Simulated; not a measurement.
# One crystal, many levels of theory: WO3 (P6/mmm)

What gap does each level of theory give for WO3 (P6/mmm), and in what time?

Program: an electronic-structure code. Level of theory: density functionals, hybrids and G0W0, plane waves, PAW. Results are calculated unless marked as measured.

Most raw output is cut from this account.

In doubt: masses and optical values from hybrid runs of this build are listed as unsure (steps 7, 8), which bears on the screening that GW takes from such a start.

### 1. The starting structure

The structure is hexagonal, space group P6/mmm (No. 191). The conventional cell has a = 7.298 Å, b = 7.298 Å, c = 3.899 Å, α = 90.00°, β = 90.00°, γ = 120.00°. Nearest to W lie 6 O at 1.89 to 1.95 Å. O has 2 W at 1.95 Å nearest. Nearest to O lie 2 W at 1.89 Å. Farther neighbours and most contacts between anions are not listed.

The cell and positions come from the Crystallography Open Database and are kept as given unless a step says otherwise. Spin-orbit coupling is left out unless a step names it. The default PAW set here is soft_2. Its files were made with PBE.

### 2. LDA on the 6×6×6 mesh

Levels along a band path and on the mesh show where this functional puts the band edges.

This step: DFT, LDA, plane waves, PAW.

Contents of input.yaml:

```yaml
crystal:
  lattice:
    - [7.298, 0.0, 0.0]
    - [-3.649, 6.3202533968, 0.0]
    - [0.0, 0.0, 3.899]
  atoms:
    - { symbol: W, position: [0.5, 0.0, 0.0] }
    - { symbol: W, position: [0.5, 0.5, 0.0] }
    - { symbol: W, position: [0.0, 0.5, 0.0] }
    - { symbol: O, position: [0.5, 0.0, 0.5] }
    - { symbol: O, position: [0.5, 0.5, 0.5] }
    - { symbol: O, position: [0.0, 0.5, 0.5] }
    - { symbol: O, position: [0.212, 0.424, 0.0] }
    - { symbol: O, position: [0.788, 0.212, 0.0] }
    - { symbol: O, position: [0.576, 0.788, 0.0] }
    - { symbol: O, position: [0.788, 0.576, 0.0] }
    - { symbol: O, position: [0.212, 0.788, 0.0] }
    - { symbol: O, position: [0.424, 0.212, 0.0] }
kpoints:
  mp_grid: { grid: [6, 6, 6] }
  band_path:
    path:
      - [[0.0, 0.0, 0.0], [0.5, 0.0, 0.0], [0.33333333, 0.33333333, 0.0], [0.0, 0.0, 0.0], [0.0, 0.0, 0.5], [0.5, 0.0, 0.5], [0.33333333, 0.33333333, 0.5], [0.0, 0.0, 0.5]]
      - [[0.5, 0.0, 0.5], [0.5, 0.0, 0.0]]
      - [[0.33333333, 0.33333333, 0.5], [0.33333333, 0.33333333, 0.0]]
    npoints: 10
hamiltonian:
  xc: lda
scf:
  occupations: { method: fermi_dirac, width: 0.02 }
  n_extra_bands: 8
output:
  eigenvalues: true
  write_density: true
  write_potential: true
  elf: true
  volumetric_format: npy
```

Started as:

```bash
> dft run input.yaml --threads 3 --pin off --max-ram 92160MiB --backend cuda --events-out ev --progress --plain --runs-dir out --devices 1 --max-vram 13GiB
```

Run time: 9.5 s. Hardware: 1 × NVIDIA H100 80GB HBM3 (shared by 6 runs) with 3 threads of AMD EPYC 7R13 (Zen 3), shared host; peak memory 1 GiB; 6.5 s of CPU time.

This step gave:

```yaml
filled_bands: 48
gap: 0.5146 eV
valence_top_at: A
conduction_bottom_at: Γ
least_direct_gap: 1.402 eV
```

Over mesh and path the gap is 0.515 eV, from k = (0.000, 0.000, 0.500) to k = Γ. The least direct gap found is 1.402 eV, at k = Γ.

### 3. LDA+SOC on the 6×6×6 mesh

This run has two-component orbitals with spin-orbit coupling.

This step: DFT, LDA with spin-orbit coupling, plane waves, PAW.

input.yaml, the sections that differ from step 2:

```yaml
kpoints:
  mp_grid: { grid: [6, 6, 6] }
  band_path:
    path:
      - [0.0, 0.0, 0.0]
      - [0.5, 0.0, 0.0]
      - [0.33333333, 0.33333333, 0.0]
      - [0.0, 0.0, 0.5]
      - [0.5, 0.0, 0.5]
      - [0.33333333, 0.33333333, 0.5]
    npoints: 1
scf:
  occupations: { method: fermi_dirac, width: 0.02 }
  n_extra_bands: 16
magnetization:
  noncollinear: true
  spin_orbit: true
output:
  eigenvalues: true
# crystal, hamiltonian: as in step 2
```

Run time: 13 s. Hardware: 1 × NVIDIA H100 80GB HBM3 (shared by 6 runs) with 3 threads; peak memory 1 GiB; 21 s of CPU time.

This step gave:

```
gap                  : 0.4667 eV
valence top at       : A
conduction bottom at : Γ
least direct gap     : 1.332 eV
```

Over mesh and listed points the gap is 0.467 eV, from k = (0.000, 0.000, 0.500) to k = Γ. The least direct gap found is 1.332 eV, at k = Γ. LDA+SOC against LDA: 0.467 − 0.515 = −0.048 eV, with the same mesh, set of files (read in its fully relativistic form for the spin-orbit run) and cutoff, and both edges at the same k points. The spin-orbit run sees mesh and listed points alone, so its gap is an upper bound: the coupling can move an edge off these points, and the change over the zone, its sign included where it is small, is not known.

### 4. HSE06 on the 3×3×4 mesh

HSE06 mixes in a quarter of exact exchange at short range.

This step: DFT, HSE06, plane waves, PAW.

Edit input.yaml of step 3 so:

```diff
@@ -19,3 +19,3 @@
 kpoints:
-  mp_grid: { grid: [6, 6, 6] }
+  mp_grid: { grid: [3, 3, 4] }
   band_path:
@@ -30,9 +30,6 @@
 hamiltonian:
-  xc: lda
+  xc: hse06
 scf:
-  occupations: { method: fermi_dirac, width: 0.02 }
-  n_extra_bands: 16
-magnetization:
-  noncollinear: true
-  spin_orbit: true
+  occupations: { method: fixed }
+  n_extra_bands: 8
 output:
```

Elapsed: 33 s, on 1 × NVIDIA H100 80GB HBM3 (shared by 6 runs) with 3 threads; peak memory 1.4 GiB.

Numbers from this step:

- gap: 1.654 eV
- valence top at: A
- conduction bottom at: Γ
- least direct gap: 2.569 eV
- exact-exchange fraction: 0.25

Over mesh and listed points the gap is 1.654 eV, from k = (0.000, 0.000, 0.500) to k = Γ. The least direct gap found is 2.569 eV, at k = Γ. HSE06 against LDA: 1.654 − 0.515 = +1.139 eV. The runs also differ in mesh (6×6×6 and 3×3×4), so how much of this comes from the functional alone is not known.

### 5. PBE0 on the 3×3×4 mesh

PBE0 mixes in a quarter of exact exchange at all distances.

This step: DFT, PBE0, plane waves, PAW.

Edit input.yaml of step 4 so:

```diff
@@ -30,3 +30,3 @@
 hamiltonian:
-  xc: hse06
+  xc: pbe0
 scf:
```

It took 27 s on 1 × NVIDIA H100 80GB HBM3 (shared by 6 runs) with 3 threads; peak memory 1.4 GiB; 40 s of CPU time.

Numbers from this step:

| Property | Result |
| --- | --- |
| gap | 2.377 eV |
| valence top at | A |
| conduction bottom at | Γ |
| least direct gap | 3.266 eV |
| exact-exchange fraction | 0.25 |

Over mesh and listed points the gap is 2.377 eV, from k = (0.000, 0.000, 0.500) to k = Γ. The least direct gap found is 3.266 eV, at k = Γ. PBE0 against HSE06: 2.377 − 1.654 = +0.723 eV, with the same mesh, files and cutoff, and both edges at the same k points.

### 6. G0W0@LDA, 3×3×4 mesh, 986 empty bands, screening to 180 eV

G0W0 replaces the xc potential by a self-energy built once from the orbitals of the start. Levels are corrected in the window of bands that the input names, at points of the mesh.

This step: G0W0 on LDA, plane waves, PAW.

Edit input.yaml of step 5 so:

```diff
@@ -20,17 +20,11 @@
   mp_grid: { grid: [3, 3, 4] }
-  band_path:
-    path:
-      - [0.0, 0.0, 0.0]
-      - [0.5, 0.0, 0.0]
-      - [0.33333333, 0.33333333, 0.0]
-      - [0.0, 0.0, 0.5]
-      - [0.5, 0.0, 0.5]
-      - [0.33333333, 0.33333333, 0.5]
-    npoints: 1
 hamiltonian:
-  xc: pbe0
+  xc: lda
 scf:
   occupations: { method: fixed }
-  n_extra_bands: 8
-output:
-  eigenvalues: true
+gw:
+  n_empty_bands: 986
+  ecut_chi: 180.0
+  qp_bands: [v4, c4]
+  qp_kpoints: band_edges
+  screening: { model: contour_deformation }
```

It took 72 s on 1 × NVIDIA H100 80GB HBM3 (shared by 6 runs) with 3 threads; peak memory 3.2 GiB.

Numbers from this step:

| Property | Result |
| --- | --- |
| bands summed | 1034 |
| RPA ε∞ on this mesh (eigenvalues) | 8.556, 8.556, 15.86 |
| plane waves in the screening matrix | 975 |
| G0W0 gap over the corrected points | 1.274 eV |
| k of the valence top | 0, 0, -0.5 |
| k of the conduction bottom | 0, 0, 0 |
| starting gap on the mesh | 0.4886 eV |
| Z at the valence top | 0.6692 |
| Z at the conduction bottom | 0.7498 |
| least direct G0W0 gap over the corrected points | 2.184 eV |

Over 7 of 9 irreducible mesh points the G0W0 gap is 1.274 eV, from k = (0.000, 0.000, -0.500) to k = Γ. The LDA gap of this run on the mesh is 0.489 eV. The two states that bound the G0W0 gap lie that far apart at the start, so the correction of the gap is 1.274 − 0.489 = +0.785 eV.

### 7. G0W0@HSE06, 3×3×4 mesh, 986 empty bands, screening to 180 eV

This step: G0W0 on HSE06, plane waves, PAW.

Edit input.yaml of step 6 so:

```diff
@@ -21,3 +21,3 @@
 hamiltonian:
-  xc: lda
+  xc: hse06
 scf:
```

Elapsed: 2.6 min, on 1 × NVIDIA H100 80GB HBM3 (shared by 6 runs) with 3 threads; peak memory 3.7 GiB; 3.5 min of CPU time.

Numbers from this step:

```
bands summed                                    : 1034
RPA ε∞ on this mesh (eigenvalues)               : 5.188, 5.188, 6.901
plane waves in the screening matrix             : 975
G0W0 gap over the corrected points              : 1.513 eV
k of the valence top                            : 0, 0, -0.5
k of the conduction bottom                      : 0, 0, 0
starting gap on the mesh                        : 1.654 eV
Z at the valence top                            : 0.7217
Z at the conduction bottom                      : 0.7916
least direct G0W0 gap over the corrected points : 2.490 eV
```

Over 7 of 9 irreducible mesh points the G0W0 gap is 1.513 eV, from k = (0.000, 0.000, -0.500) to k = Γ. The HSE06 gap of this run on the mesh is 1.654 eV. The two states that bound the G0W0 gap lie that far apart at the start, so the correction of the gap is 1.513 − 1.654 = −0.141 eV. G0W0@HSE06 against G0W0@LDA with 1034 bands: 1.513 − 1.274 = +0.239 eV, with the same mesh, files and cutoffs, and both edges at the same k points.

### 8. G0W0@PBE0, 3×3×4 mesh, 986 empty bands, screening to 180 eV

This step: G0W0 on PBE0, plane waves, PAW.

Edit input.yaml of step 7 so:

```diff
@@ -21,3 +21,3 @@
 hamiltonian:
-  xc: hse06
+  xc: pbe0
 scf:
```

Wall time 2.5 min (1 × NVIDIA H100 80GB HBM3 (shared by 6 runs) with 3 threads); peak memory 3.7 GiB.

Numbers from this step:

```
bands summed                                    : 1034
RPA ε∞ on this mesh (eigenvalues)               : 4.643, 4.643, 5.843
plane waves in the screening matrix             : 975
G0W0 gap over the corrected points              : 1.743 eV
k of the valence top                            : 0, 0, -0.5
k of the conduction bottom                      : 0, 0, 0
starting gap on the mesh                        : 2.377 eV
Z at the valence top                            : 0.7411
Z at the conduction bottom                      : 0.8071
least direct G0W0 gap over the corrected points : 2.733 eV
```

Over 7 of 9 irreducible mesh points the G0W0 gap is 1.743 eV, from k = (0.000, 0.000, -0.500) to k = Γ. The PBE0 gap of this run on the mesh is 2.377 eV. The two states that bound the G0W0 gap lie that far apart at the start, so the correction of the gap is 1.743 − 2.377 = −0.634 eV. G0W0@PBE0 against G0W0@HSE06 with 1034 bands: 1.743 − 1.513 = +0.230 eV, with the same mesh, files and cutoffs, and both edges at the same k points. The program's warnings for this run: coarse exchange mesh.

### 9. The ladder

Each gap is the least one over the points named; times are wall times on shared hosts, not benchmarks. A G0W0 time includes the run's own self-consistent start. Runs with listed points see these and the mesh alone, so an edge that moves elsewhere is missed. Rows marked * are further runs, not shown as steps, whose inputs differ from the G0W0 step on the same start in the columns given; solver thresholds can differ too. Symmetry makes (0.000, 0.000, 0.500) and (0.000, 0.000, -0.500) one point.

```csv
level,mesh,"files, cutoff","bands summed, screening",points,gap (eV),valence top,conduction bottom,least direct gap (eV),time
LDA,6×6×6,"soft_2 PAW, 420 eV",-,mesh and path,0.515,"(0.000, 0.000, 0.500)",Γ,1.402,9.5 s
LDA+SOC,6×6×6,"soft_2 PAW, 420 eV",-,mesh and listed points,0.467,"(0.000, 0.000, 0.500)",Γ,1.332,13 s
HSE06,3×3×4,"soft_2 PAW, 420 eV",-,mesh and listed points,1.654,"(0.000, 0.000, 0.500)",Γ,2.569,33 s
PBE0,3×3×4,"soft_2 PAW, 420 eV",-,mesh and listed points,2.377,"(0.000, 0.000, 0.500)",Γ,3.266,27 s
G0W0@LDA*,3×3×4,"soft_2 PAW, 420 eV","210, 54 eV",7 of 9 irreducible mesh points,1.328,"(0.000, 0.000, -0.500)",Γ,2.266,18 s
G0W0@LDA*,3×3×4,"soft_2 PAW, 420 eV","506, 108 eV",7 of 9 irreducible mesh points,1.219,"(0.000, 0.000, -0.500)",Γ,2.142,25 s
G0W0@LDA,3×3×4,"soft_2 PAW, 420 eV","1034, 180 eV",7 of 9 irreducible mesh points,1.274,"(0.000, 0.000, -0.500)",Γ,2.184,72 s
G0W0@HSE06,3×3×4,"soft_2 PAW, 420 eV","1034, 180 eV",7 of 9 irreducible mesh points,1.513,"(0.000, 0.000, -0.500)",Γ,2.490,2.6 min
G0W0@PBE0,3×3×4,"soft_2 PAW, 420 eV","1034, 180 eV",7 of 9 irreducible mesh points,1.743,"(0.000, 0.000, -0.500)",Γ,2.733,2.5 min
```

### 10. Results

| Quantity | Value |
| --- | --- |
| LDA, over mesh and path | 0.515 eV |
| LDA+SOC, over mesh and listed points | 0.467 eV |
| HSE06, over mesh and listed points | 1.654 eV |
| PBE0, over mesh and listed points | 2.377 eV |
| G0W0@LDA (1034 bands, 3×3×4), over 7 of 9 irreducible mesh points | 1.274 eV |
| G0W0@HSE06, over 7 of 9 irreducible mesh points | 1.513 eV |
| G0W0@PBE0, over 7 of 9 irreducible mesh points | 1.743 eV |
| known limits | finite bands, screening cutoff and k mesh; no spin-orbit coupling in G0W0 |

**Reading.** The rows run from 0.467 eV (LDA+SOC) to 2.377 eV (PBE0). They differ in mesh, bands and screening cutoff of G0W0 and the points over which the gap was sought as well as in level, so only pairs that share these are like for like. LDA+SOC against LDA: 0.467 − 0.515 = −0.048 eV, with the same mesh, set of files (read in its fully relativistic form for the spin-orbit run) and cutoff, and both edges at the same k points. The spin-orbit run sees mesh and listed points alone, so its gap is an upper bound: the coupling can move an edge off these points, and the change over the zone, its sign included where it is small, is not known. PBE0 against HSE06: 2.377 − 1.654 = +0.723 eV, with the same mesh, files and cutoff, and both edges at the same k points. G0W0@HSE06 against G0W0@LDA with 1034 bands: 1.513 − 1.274 = +0.239 eV, with the same mesh, files and cutoffs, and both edges at the same k points. G0W0@PBE0 against G0W0@HSE06 with 1034 bands: 1.743 − 1.513 = +0.230 eV, with the same mesh, files and cutoffs, and both edges at the same k points. G0W0@LDA (1034 bands, 3×3×4) moves the gap of its own start on the mesh by 1.274 − 0.489 = +0.785 eV, between the same two levels. Both edges that LDA shows over mesh and path lie at k points where levels were corrected. Levels at other points were not corrected, so a lower G0W0 gap elsewhere in the zone is not ruled out. G0W0@HSE06 moves the gap of its own start on the mesh by 1.513 − 1.654 = −0.141 eV, between the same two levels. Both edges that HSE06 shows over mesh and listed points lie at k points where levels were corrected. Levels at other points were not corrected, so a lower G0W0 gap elsewhere in the zone is not ruled out. G0W0@PBE0 moves the gap of its own start on the mesh by 1.743 − 2.377 = −0.634 eV, between the same two levels. Both edges that PBE0 shows over mesh and listed points lie at k points where levels were corrected. Levels at other points were not corrected, so a lower G0W0 gap elsewhere in the zone is not ruled out. What spin-orbit coupling does to the G0W0 levels was not computed, so no sum with the G0W0 gap is formed. For G0W0@LDA: from 210 bands and 54 eV to 1034 bands and 180 eV the gap moves by 1.274 − 1.328 = −0.054 eV (rung by rung 1.328, 1.219, 1.274 eV); bands and screening cutoff rise together, so their parts are not told apart. The gap turns back along the series (1.328, 1.219, 1.274 eV), so no line is drawn and the limit is not known. The other G0W0 rows are shown at one basis each (1034 bands), so their distance from the limit is not known here. For G0W0@PBE0: the program's warnings for this run: coarse exchange mesh. The G0W0 runs are scalar-relativistic. No pair of G0W0 runs that differ in the mesh alone is shown (3×3×4 is a supercell whose nearest images lie 16 Å apart), so the error from the mesh is not known here. G0W0@LDA runs of this series with other atomic data on the same mesh, not shown as steps, give 1.329 eV (hard PAW, 930 eV, 1530 bands, screening to 234 eV); where bands and cutoffs differ too, the part of the files is not isolated.

[Paths, hosts, dates, memory and timing lines, banners, echoed tables and standing remarks are left out of the program output.]

[Logs are printed without paths, hosts, clocks, repeated set-up lines and the standing remarks that a program may print on its own settings, such as how far it seeks lower states.]

[Runs of the session that timed out or met a known fault of the program may be left out.]

[Cells called generated may have been cut or substituted from an entry of the Crystallography Open Database or the Materials Project.]

[Hosts, paths, dates, database ids (printed as entryN), source tags and the programs' standing remarks are cut or masked in the printed files.]

[Where an RPA ε∞ is given, it is that of the G0W0 mesh and is not shown converged in it. Names of k-points follow the symmetry that the program found, which can be lower than the space group named. Band edges on a path are those of the sampled points; other points can move an edge, and change direct to indirect where valleys lie close.]

[Hybrid gaps are those of their k-mesh and are not shown converged in it.]
